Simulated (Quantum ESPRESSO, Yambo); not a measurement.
An input for Yambo 5.3.0 (TlBr (Pm-3m)):

```
HF_and_locXC
gw0
dyson
ppa
em1d
rim_cut
RandQpts= 1000000
RandGvec= 1 RL
EXXRLvcs= 76 Ry
VXCRLvcs= 304 Ry
Chimod= "HARTREE"
% BndsRnXp
 1 | 111 |
%
NGsBlkXp= 11 Ry
% LongDrXp
 1 | 1 | 1 |
%
% GbndRnge
 1 | 111 |
%
DysSolver= "n"
ExtendOut
PPAPntXp= 27.21138 eV
% QPkrange
 1 | 10 | 11 | 23 |
%
GfnQPdb= "E < ./gw5_fix/ndb.QP"
XfnQPdb= "E < ./gw5_fix/ndb.QP"
```

```sh
OMP_NUM_THREADS=1 mpirun -n 4 yambo -F gw6.in -J gw6 -C gw6 > gw6.log
```

The stored states that it reads are on a 4×4×4 mesh. Symmetry: Pm-3m, No. 221, cubic system. Conventional cell: a = 3.980 Å, b = 3.980 Å, c = 3.980 Å, α = 90.00°, β = 90.00°, γ = 90.00°. Nearest to Tl lie 8 Br at 3.45 Å. Nearest to Br lie 8 Tl at 3.45 Å. Farther neighbours and most contacts between anions are not listed.

Question: Estimate wall time and host memory on 4 MPI ranks of Intel Xeon 6975P-C (Granite Rapids), shared host.

It took 11 min; on shared hardware allow 5.3 min to 21 min. Peak host memory was 1.9 GiB.

The screening grows as filled bands × empty bands × pairs of k points, times the square of the screening basis for the matrix.

[Paths, hosts, dates, memory and timing lines, banners, echoed tables and standing remarks are left out of the program output.]

[Logs are printed without paths, hosts, clocks, repeated set-up lines and the standing remarks that a program may print on its own settings, such as how far it seeks lower states.]

[Runs of the session that timed out or met a known fault of the program may be left out.]

[Hosts, paths, dates, database ids (printed as entryN), source tags and the programs' standing remarks are cut or masked in the printed files.]

[This study's Quantum ESPRESSO runs used version 7.5.]
